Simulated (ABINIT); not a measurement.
# Beyond one shot: Cl (Cmce), part 2 of 3

How far does self-consistency move the gap of Cl (Cmce)?

ABINIT 10.8.3; PBE and many-body steps on it, plane waves. Known limits of the many-body steps: not at the basis limit; coarse k mesh.

So far. Step 5 (evGW0, cycle 1): Against G0W0 in ABINIT (4×4×2 mesh, 155 bands, screening to 130.6 eV, Godby-Needs plasmon pole), the gap moves by +0.713 eV. This first cycle still uses the starting levels; it takes the full correction, at all points of the mesh, and its linearised value is 5.537 eV, which differs from the one-shot value, so the two runs differ in points or set-up as well. Step 6 (evGW0, cycle 2): Against the cycle before, the gap moves by −0.399 eV.

## 7. evGW0, cycle 3

Level of this step: evGW0 on PBE, plane waves, norm-conserving pseudopotentials (ABINIT).

Contents of run.abi:

```
acell 3*1.0 Angstrom
rprim 
  3.145000000000 -2.250000000000 0.000000000000
  3.145000000000 2.250000000000 0.000000000000
  0.000000000000 0.000000000000 8.210000000000
ntypat 1
znucl 17
natom 4
typat 1 1 1 1
xred 
  0.870000000000 0.130000000000 0.100000000000
  0.630000000000 0.370000000000 0.600000000000
  0.130000000000 0.870000000000 0.900000000000
  0.370000000000 0.630000000000 0.400000000000
pp_dirpath "pseudos"
pseudos "Cl.upf"
ecut 25
ngkpt 4 4 2
nshiftk 1
shiftk 0 0 0
kptopt 1
chksymbreak 0
istwfk *1
occopt 1
irdwfk 1
optdriver 4
nband 155
gwcalctyp 10
ecutsigx 25
symsigma 1
nkptgw 14
kptgw 
  0.0000000000 0.0000000000 0.0000000000
  0.2500000000 0.0000000000 0.0000000000
  0.5000000000 0.0000000000 0.0000000000
  0.2500000000 0.2500000000 0.0000000000
  0.5000000000 0.2500000000 0.0000000000
  -0.2500000000 0.2500000000 0.0000000000
  0.5000000000 0.5000000000 0.0000000000
  0.0000000000 0.0000000000 0.5000000000
  0.2500000000 0.0000000000 0.5000000000
  0.5000000000 0.0000000000 0.5000000000
  0.2500000000 0.2500000000 0.5000000000
  0.5000000000 0.2500000000 0.5000000000
  -0.2500000000 0.2500000000 0.5000000000
  0.5000000000 0.5000000000 0.5000000000
bdgw 
  5 18
  5 18
  5 18
  5 18
  5 18
  5 18
  5 18
  5 18
  5 18
  5 18
  5 18
  5 18
  5 18
  5 18
ecuteps 4.8
irdscr 1
ppmodel 1
irdqps 1
indata_prefix "in"
outdata_prefix "out"
tmpdata_prefix "tmp"
```

Started as:

```
OMP_NUM_THREADS=1 mpirun -n 4 abinit run.abi > log
```

Log:

```text
.Version 10.8.3 of ABINIT. v10.8.2 released Aug 2026.

 Symmetries : space group Cm c a (# 64); Bravais oC (1-face-center ortho.)
[... echo of the input left out ...]
== DATASET  1 ==================================================================
-   mpi_nproc: 4, omp_nthreads: 1 (-1 if OMP is not activated)

--- !DatasetInfo
iteration_state: {dtset: 1, }
dimensions: {natom: 4, nkpt: 14, mband: 155, nsppol: 1, nspinor: 1, nspden: 1, mpw: 4726, }
cutoff_energies: {ecut:  25.0, pawecutdg:  -1.0, }
[...]
.  kptgw no:  3; Maximum DeltaE = (  -0.007   0.000) for band index: 11
[...]
.  kptgw no: 13; Maximum DeltaE = (  -0.007   0.000) for band index: 11
.  kptgw no: 14; Maximum DeltaE = (  -0.008   0.000) for band index: 11

== END DATASET(S) ==============================================================
================================================================================

 -outvars: echo values of variables after computation  --------
           etotal      0.0000000000E+00
            nband         155
             nkpt          14
          spgroup          64
 [... the other variables as echoed above ...]

 Calculation completed.
```

Run time: 22 min. Hardware: 4 MPI ranks of Arm Neoverse V1, shared host; peak memory 2.4 GiB; 86 min of CPU time.

Numbers from this step:

| Property | Result |
| --- | --- |
| quasiparticle gap on the mesh | 5.984 eV |
| gap of the density functional on the mesh | 2.469 eV |
| k of the valence top | 0.5, 0, 0.5 |
| k of the conduction bottom | 0, 0, 0 |
| least direct quasiparticle gap on the computed points | 6.146 eV |

Against the cycle before, the gap moves by +0.039 eV.

## 8. evGW0, cycle 4

run.abi is that of step 7.

Log:

```text
.Version 10.8.3 of ABINIT. v10.8.2 released Aug 2026.

 Symmetries : space group Cm c a (# 64); Bravais oC (1-face-center ortho.)
[... echo of the input left out ...]
== DATASET  1 ==================================================================
-   mpi_nproc: 4, omp_nthreads: 1 (-1 if OMP is not activated)

--- !DatasetInfo
iteration_state: {dtset: 1, }
dimensions: {natom: 4, nkpt: 14, mband: 155, nsppol: 1, nspinor: 1, nspden: 1, mpw: 4726, }
cutoff_energies: {ecut:  25.0, pawecutdg:  -1.0, }
[...]
.  kptgw no:  3; Maximum DeltaE = (  -0.003  -0.000) for band index:  1
[...]
.  kptgw no: 13; Maximum DeltaE = (  -0.001   0.000) for band index:  3
.  kptgw no: 14; Maximum DeltaE = (  -0.004  -0.000) for band index:  1

== END DATASET(S) ==============================================================
================================================================================

 -outvars: echo values of variables after computation  --------
           etotal      0.0000000000E+00
            nband         155
             nkpt          14
          spgroup          64
 [... the other variables as echoed above ...]

 Calculation completed.
```

Run time: 22 min. Hardware: 4 MPI ranks; peak memory 2.4 GiB; 87 min of CPU time.

This step gave:

```
quasiparticle gap on the mesh                         : 5.98 eV
gap of the density functional on the mesh             : 2.469 eV
k of the valence top                                  : 0.5, 0, 0.5
k of the conduction bottom                            : 0, 0, 0
least direct quasiparticle gap on the computed points : 6.141 eV
```

Against the cycle before, the gap moves by −0.004 eV.

## 9. Screening, 4×4×2 mesh, 155 bands, screening to 130.6 eV

This step: RPA screening on PBE, plane waves, norm-conserving pseudopotentials.

Contents of run.abi:

```
acell 3*1.0 Angstrom
rprim 
  3.145000000000 -2.250000000000 0.000000000000
  3.145000000000 2.250000000000 0.000000000000
  0.000000000000 0.000000000000 8.210000000000
ntypat 1
znucl 17
natom 4
typat 1 1 1 1
xred 
  0.870000000000 0.130000000000 0.100000000000
  0.630000000000 0.370000000000 0.600000000000
  0.130000000000 0.870000000000 0.900000000000
  0.370000000000 0.630000000000 0.400000000000
pp_dirpath "pseudos"
pseudos "Cl.upf"
ecut 25
ngkpt 4 4 2
nshiftk 1
shiftk 0 0 0
kptopt 1
chksymbreak 0
istwfk *1
occopt 1
irdwfk 1
optdriver 3
nband 155
ecuteps 4.8
inclvkb 2
awtr 1
symchi 1
gwcalctyp 10
mbpt_sciss 3.632 eV
nqptdm 1
qptdm 
  0 0 0
indata_prefix "in"
outdata_prefix "out"
tmpdata_prefix "tmp"
```

Log:

```text
.Version 10.8.3 of ABINIT. v10.8.2 released Aug 2026.

 Symmetries : space group Cm c a (# 64); Bravais oC (1-face-center ortho.)
[... echo of the input left out ...]
== DATASET  1 ==================================================================
-   mpi_nproc: 4, omp_nthreads: 1 (-1 if OMP is not activated)

--- !DatasetInfo
iteration_state: {dtset: 1, }
dimensions: {natom: 4, nkpt: 14, mband: 155, nsppol: 1, nspinor: 1, nspden: 1, mpw: 4726, }
cutoff_energies: {ecut:  25.0, pawecutdg:  -1.0, }
electrons: {nelect:   2.80000000E+01, charge:   0.00000000E+00, occopt:   1.00000000E+00, tsmear:   1.00000000E-02, }

 SCREENING: Calculation of the susceptibility and dielectric matrices

 Based on a program developped by R.W. Godby, V. Olevano, G. Onida, and L. Reining.
 Incorporated in ABINIT by V. Olevano, G.-M. Rignanese, and M. Torrent.
.Using double precision arithmetic ; gwpc =  8

[... cell and pseudopotentials left out ...]
--------------------------------------------------------------------------------

 ==== K-mesh for the wavefunctions ====
 Number of points in the irreducible wedge :    14
[... list of points left out ...]
 Together with  8 symmetry operations and time-reversal symmetry
 yields    32 points in the full Brillouin Zone.

 ==== Q-mesh for the screening function ====
 Number of points in the irreducible wedge :    14
[... list of points left out ...]
 Together with  8 symmetry operations and time-reversal symmetry
 yields    32 points in the full Brillouin Zone.

 setmesh: FFT mesh size selected  =    24x   24x   54
          total number of points  =        31104

 vcoul_init : cutoff-mode = AUXILIARY_FUNCTION
 q-points for optical limit:   1
     1)      0.000010    0.000020    0.000030

 Dielectric matrix will be calculated only for some
 selected q points provided by the user through the input variables
 nqptdm and qptdm

- screening: taking advantage of time-reversal symmetry
- Maximum band index for partially occupied states nbvw = 14
- Remaining bands to be divided among processors   nbcw = 141
- Number of bands treated by each node ~35

 rdqps: reading QP wavefunctions of the previous step
        looking for file in_QPS
 file not found, 1st iteration initialized with KS eigenelements

 screening : performing a first self-consistency
 update of the energies in W by a scissor operator
 applying a scissor operator of [eV] :   3.632

 Number of electrons calculated from density =   28.0000; Expected =   28.0000
 average of density, n =  0.035710
 r_s =    1.8838
 omega_plasma =   18.2284 [eV]

 calculating chi0 at frequencies [eV] :
  1    0.000000E+00    0.000000E+00
  2    0.000000E+00    1.822838E+01

--------------------------------------------------------------------------------
  q-point number  1        q = ( 0.000000, 0.000000, 0.000000) [r.l.u.]
--------------------------------------------------------------------------------
[... chi0 elements left out ...]
 For q-point:  0.000010 0.000020 0.000030
  dielectric constant =   2.2351
  dielectric constant without local fields =   2.6423

  Average fulfillment of the sum rule on Im[epsilon] for q-point    1 :     87.77  [%]
[... wings left out ...]
== END DATASET(S) ==============================================================
================================================================================

 -outvars: echo values of variables after computation  --------
           etotal      0.0000000000E+00
            nband         155
             nkpt          14
          spgroup          64
 [... the other variables as echoed above ...]

 Calculation completed.
```

Wall time 27 s (4 MPI ranks); peak memory 1.9 GiB; 1.8 min of CPU time.

Numbers from this step:

```
ε∞ with local fields, on this mesh, along the program's q direction : 2.235
the same without local fields                                       : 2.642
plasma frequency                                                    : 18.23 eV
plane waves in the screening matrix                                 : 403
```

This screening uses the functional's bands under a rigid shift, the mean opening of the cycle before.

## 10. Screening, 4×4×2 mesh, 155 bands, screening to 130.6 eV

This step: RPA screening on PBE from quasiparticle energies, plane waves, norm-conserving pseudopotentials.

Edit run.abi of step 9 so:

```diff
@@ -31,7 +31,19 @@
 symchi 1
+irdqps 1
 gwcalctyp 10
-mbpt_sciss 3.632 eV
-nqptdm 1
+nqptdm 13
 qptdm 
-  0 0 0
+  0.2500000000 0.0000000000 0.0000000000
+  0.5000000000 0.0000000000 0.0000000000
+  0.2500000000 0.2500000000 0.0000000000
+  0.5000000000 0.2500000000 0.0000000000
+  -0.2500000000 0.2500000000 0.0000000000
+  0.5000000000 0.5000000000 0.0000000000
+  0.0000000000 0.0000000000 0.5000000000
+  0.2500000000 0.0000000000 0.5000000000
+  0.5000000000 0.0000000000 0.5000000000
+  0.2500000000 0.2500000000 0.5000000000
+  0.5000000000 0.2500000000 0.5000000000
+  -0.2500000000 0.2500000000 0.5000000000
+  0.5000000000 0.5000000000 0.5000000000
 indata_prefix "in"
```

Contents of mrgscr.stdin:

```
2
merged
q0_SCR
out_SCR
1
```

Started as:

```
OMP_NUM_THREADS=1 mpirun -n 4 abinit run.abi > log; mrgscr < mrgscr.stdin
```

Log:

```text
.Version 10.8.3 of ABINIT. v10.8.2 released Aug 2026.

 Symmetries : space group Cm c a (# 64); Bravais oC (1-face-center ortho.)
[... echo of the input left out ...]
== DATASET  1 ==================================================================
-   mpi_nproc: 4, omp_nthreads: 1 (-1 if OMP is not activated)

--- !DatasetInfo
iteration_state: {dtset: 1, }
dimensions: {natom: 4, nkpt: 14, mband: 155, nsppol: 1, nspinor: 1, nspden: 1, mpw: 4726, }
cutoff_energies: {ecut:  25.0, pawecutdg:  -1.0, }
[...]
q-point number  1        q = ( 0.250000, 0.000000, 0.000000) [r.l.u.]
--------------------------------------------------------------------------------
[... chi0 elements left out ...]
  Average fulfillment of the sum rule on Im[epsilon] for q-point    2 :     86.26  [%]

--------------------------------------------------------------------------------
  q-point number  2        q = ( 0.500000, 0.000000, 0.000000) [r.l.u.]
--------------------------------------------------------------------------------
[... chi0 elements left out ...]
  Average fulfillment of the sum rule on Im[epsilon] for q-point    3 :     80.82  [%]

 [... 11 further q-points ...]
```

Elapsed: 2 min, on 4 MPI ranks; peak memory 1.8 GiB.

Numbers from this step:

- plasma frequency: 18.23 eV
- plane waves in the screening matrix: 403

This screening reads the quasiparticle levels of the cycle before.

## 11. evGW, cycle 1

This step: evGW on PBE, plane waves, norm-conserving pseudopotentials.

Edit run.abi of step 10 so:

```diff
@@ -25,12 +25,10 @@
 irdwfk 1
-optdriver 3
+optdriver 4
 nband 155
-ecuteps 4.8
-inclvkb 2
-awtr 1
-symchi 1
-irdqps 1
 gwcalctyp 10
-nqptdm 13
-qptdm 
+ecutsigx 25
+symsigma 1
+nkptgw 14
+kptgw 
+  0.0000000000 0.0000000000 0.0000000000
   0.2500000000 0.0000000000 0.0000000000
@@ -48,2 +46,21 @@
   0.5000000000 0.5000000000 0.5000000000
+bdgw 
+  5 18
+  5 18
+  5 18
+  5 18
+  5 18
+  5 18
+  5 18
+  5 18
+  5 18
+  5 18
+  5 18
+  5 18
+  5 18
+  5 18
+ecuteps 4.8
+irdscr 1
+ppmodel 1
+irdqps 1
 indata_prefix "in"
```

Started as:

```
OMP_NUM_THREADS=1 mpirun -n 4 abinit run.abi > log
```

Log:

```text
.Version 10.8.3 of ABINIT. v10.8.2 released Aug 2026.

 Symmetries : space group Cm c a (# 64); Bravais oC (1-face-center ortho.)
[... echo of the input left out ...]
== DATASET  1 ==================================================================
-   mpi_nproc: 4, omp_nthreads: 1 (-1 if OMP is not activated)

--- !DatasetInfo
iteration_state: {dtset: 1, }
dimensions: {natom: 4, nkpt: 14, mband: 155, nsppol: 1, nspinor: 1, nspden: 1, mpw: 4726, }
cutoff_energies: {ecut:  25.0, pawecutdg:  -1.0, }
[...]
.  kptgw no:  3; Maximum DeltaE = (   0.290  -0.001) for band index:  3
[...]
.  kptgw no: 13; Maximum DeltaE = (   0.314  -0.000) for band index:  3
.  kptgw no: 14; Maximum DeltaE = (   0.310   0.000) for band index:  3

== END DATASET(S) ==============================================================
================================================================================

 -outvars: echo values of variables after computation  --------
           etotal      0.0000000000E+00
            nband         155
             nkpt          14
          spgroup          64
 [... the other variables as echoed above ...]

 Calculation completed.
```

It took 22 min on 4 MPI ranks; peak memory 2.4 GiB; 86 min of CPU time.

Numbers from this step:

- quasiparticle gap on the mesh: 6.745 eV
- gap of the density functional on the mesh: 2.469 eV
- k of the valence top: 0.5, 0, 0.5
- k of the conduction bottom: 0, 0, 0
- least direct quasiparticle gap on the computed points: 6.903 eV

Against G0W0 in ABINIT (4×4×2 mesh, 155 bands, screening to 130.6 eV, Godby-Needs plasmon pole), the gap moves by +1.114 eV.

## 12. Screening, 4×4×2 mesh, 155 bands, screening to 130.6 eV

This step: RPA screening on PBE, plane waves, norm-conserving pseudopotentials.

Contents of run.abi:

```
acell 3*1.0 Angstrom
rprim 
  3.145000000000 -2.250000000000 0.000000000000
  3.145000000000 2.250000000000 0.000000000000
  0.000000000000 0.000000000000 8.210000000000
ntypat 1
znucl 17
natom 4
typat 1 1 1 1
xred 
  0.870000000000 0.130000000000 0.100000000000
  0.630000000000 0.370000000000 0.600000000000
  0.130000000000 0.870000000000 0.900000000000
  0.370000000000 0.630000000000 0.400000000000
pp_dirpath "pseudos"
pseudos "Cl.upf"
ecut 25
ngkpt 4 4 2
nshiftk 1
shiftk 0 0 0
kptopt 1
chksymbreak 0
istwfk *1
occopt 1
irdwfk 1
optdriver 3
nband 155
ecuteps 4.8
inclvkb 2
awtr 1
symchi 1
gwcalctyp 10
mbpt_sciss 4.404 eV
nqptdm 1
qptdm 
  0 0 0
indata_prefix "in"
outdata_prefix "out"
tmpdata_prefix "tmp"
```

Log:

```text
.Version 10.8.3 of ABINIT. v10.8.2 released Aug 2026.

 Symmetries : space group Cm c a (# 64); Bravais oC (1-face-center ortho.)
[... echo of the input left out ...]
== DATASET  1 ==================================================================
-   mpi_nproc: 4, omp_nthreads: 1 (-1 if OMP is not activated)

--- !DatasetInfo
iteration_state: {dtset: 1, }
dimensions: {natom: 4, nkpt: 14, mband: 155, nsppol: 1, nspinor: 1, nspden: 1, mpw: 4726, }
cutoff_energies: {ecut:  25.0, pawecutdg:  -1.0, }
[...]
[... chi0 elements left out ...]
 For q-point:  0.000010 0.000020 0.000030
  dielectric constant =   2.1679
  dielectric constant without local fields =   2.5435

  Average fulfillment of the sum rule on Im[epsilon] for q-point    1 :     90.84  [%]
[... wings left out ...]
== END DATASET(S) ==============================================================
================================================================================

 -outvars: echo values of variables after computation  --------
           etotal      0.0000000000E+00
            nband         155
             nkpt          14
          spgroup          64
 [... the other variables as echoed above ...]

 Calculation completed.
```

Elapsed: 27 s, on 4 MPI ranks; peak memory 1.7 GiB; 1.8 min of CPU time.

Numbers from this step:

```yaml
eps_infinity_with_local_fields_on_this_mesh_along_the_program_s_q_direction: 2.168
the_same_without_local_fields: 2.543
plasma_frequency: 18.23 eV
plane_waves_in_the_screening_matrix: 403
```

This screening uses the functional's bands under a rigid shift, the mean opening of the cycle before.

## 13. Screening, 4×4×2 mesh, 155 bands, screening to 130.6 eV

This step: RPA screening on PBE from quasiparticle energies, plane waves, norm-conserving pseudopotentials.

Edit run.abi of step 12 so:

```diff
@@ -31,7 +31,19 @@
 symchi 1
+irdqps 1
 gwcalctyp 10
-mbpt_sciss 4.404 eV
-nqptdm 1
+nqptdm 13
 qptdm 
-  0 0 0
+  0.2500000000 0.0000000000 0.0000000000
+  0.5000000000 0.0000000000 0.0000000000
+  0.2500000000 0.2500000000 0.0000000000
+  0.5000000000 0.2500000000 0.0000000000
+  -0.2500000000 0.2500000000 0.0000000000
+  0.5000000000 0.5000000000 0.0000000000
+  0.0000000000 0.0000000000 0.5000000000
+  0.2500000000 0.0000000000 0.5000000000
+  0.5000000000 0.0000000000 0.5000000000
+  0.2500000000 0.2500000000 0.5000000000
+  0.5000000000 0.2500000000 0.5000000000
+  -0.2500000000 0.2500000000 0.5000000000
+  0.5000000000 0.5000000000 0.5000000000
 indata_prefix "in"
```

mrgscr.stdin is that of step 10.

Started as:

```
OMP_NUM_THREADS=1 mpirun -n 4 abinit run.abi > log; mrgscr < mrgscr.stdin
```

Log:

```text
.Version 10.8.3 of ABINIT. v10.8.2 released Aug 2026.

 Symmetries : space group Cm c a (# 64); Bravais oC (1-face-center ortho.)
[... echo of the input left out ...]
== DATASET  1 ==================================================================
-   mpi_nproc: 4, omp_nthreads: 1 (-1 if OMP is not activated)

--- !DatasetInfo
iteration_state: {dtset: 1, }
dimensions: {natom: 4, nkpt: 14, mband: 155, nsppol: 1, nspinor: 1, nspden: 1, mpw: 4726, }
cutoff_energies: {ecut:  25.0, pawecutdg:  -1.0, }
[...]
q-point number  1        q = ( 0.250000, 0.000000, 0.000000) [r.l.u.]
--------------------------------------------------------------------------------
[... chi0 elements left out ...]
  Average fulfillment of the sum rule on Im[epsilon] for q-point    2 :     88.71  [%]

--------------------------------------------------------------------------------
  q-point number  2        q = ( 0.500000, 0.000000, 0.000000) [r.l.u.]
--------------------------------------------------------------------------------
[... chi0 elements left out ...]
  Average fulfillment of the sum rule on Im[epsilon] for q-point    3 :     82.62  [%]

 [... 11 further q-points ...]
```

Elapsed: 2 min, on 4 MPI ranks; peak memory 1.8 GiB.

This step gave:

```
plasma frequency                    : 18.23 eV
plane waves in the screening matrix : 403
```

This screening reads the quasiparticle levels of the cycle before.

## 14. evGW, cycle 2

This step: evGW on PBE, plane waves, norm-conserving pseudopotentials.

Edit run.abi of step 13 so:

```diff
@@ -25,12 +25,10 @@
 irdwfk 1
-optdriver 3
+optdriver 4
 nband 155
-ecuteps 4.8
-inclvkb 2
-awtr 1
-symchi 1
-irdqps 1
 gwcalctyp 10
-nqptdm 13
-qptdm 
+ecutsigx 25
+symsigma 1
+nkptgw 14
+kptgw 
+  0.0000000000 0.0000000000 0.0000000000
   0.2500000000 0.0000000000 0.0000000000
@@ -48,2 +46,21 @@
   0.5000000000 0.5000000000 0.5000000000
+bdgw 
+  5 18
+  5 18
+  5 18
+  5 18
+  5 18
+  5 18
+  5 18
+  5 18
+  5 18
+  5 18
+  5 18
+  5 18
+  5 18
+  5 18
+ecuteps 4.8
+irdscr 1
+ppmodel 1
+irdqps 1
 indata_prefix "in"
```

Started as:

```
OMP_NUM_THREADS=1 mpirun -n 4 abinit run.abi > log
```

Log:

```text
.Version 10.8.3 of ABINIT. v10.8.2 released Aug 2026.

 Symmetries : space group Cm c a (# 64); Bravais oC (1-face-center ortho.)
[... echo of the input left out ...]
== DATASET  1 ==================================================================
-   mpi_nproc: 4, omp_nthreads: 1 (-1 if OMP is not activated)

--- !DatasetInfo
iteration_state: {dtset: 1, }
dimensions: {natom: 4, nkpt: 14, mband: 155, nsppol: 1, nspinor: 1, nspden: 1, mpw: 4726, }
cutoff_energies: {ecut:  25.0, pawecutdg:  -1.0, }
[...]
.  kptgw no:  3; Maximum DeltaE = (  -0.025   0.000) for band index:  5
[...]
.  kptgw no: 13; Maximum DeltaE = (  -0.024   0.000) for band index:  5
.  kptgw no: 14; Maximum DeltaE = (   0.022   0.000) for band index:  3

== END DATASET(S) ==============================================================
================================================================================

 -outvars: echo values of variables after computation  --------
           etotal      0.0000000000E+00
            nband         155
             nkpt          14
          spgroup          64
 [... the other variables as echoed above ...]

 Calculation completed.
```

Run time: 22 min. Hardware: 4 MPI ranks; peak memory 2.4 GiB; 86 min of CPU time.

Numbers from this step:

```yaml
quasiparticle_gap_on_the_mesh: 6.803 eV
gap_of_the_density_functional_on_the_mesh: 2.469 eV
k_of_the_valence_top: 0.5, 0, 0.5
k_of_the_conduction_bottom: 0, 0, 0
least_direct_quasiparticle_gap_on_the_computed_points: 6.963 eV
```

Against the cycle before, the gap moves by +0.058 eV.

(Part 2 of 3 ends here.)

[Paths, hosts, dates, memory and timing lines, banners, echoed tables and standing remarks are left out of the program output.]

[Logs are printed without paths, hosts, clocks, repeated set-up lines and the standing remarks that a program may print on its own settings, such as how far it seeks lower states.]

[Runs of the session that timed out or met a known fault of the program may be left out.]

[Hosts, paths, dates, database ids (printed as entryN), source tags and the programs' standing remarks are cut or masked in the printed files.]

[G0W0 gaps are taken among the corrected bands and points alone; a level outside them can change the order at an edge.]

[Where the unnamed code stands beside ABINIT at settings called matched, ABINIT's density can come from a denser mesh and the files from another edition; pairs whose starting gaps differed by over 0.03 eV were left out, so agreement reads better than it is.]
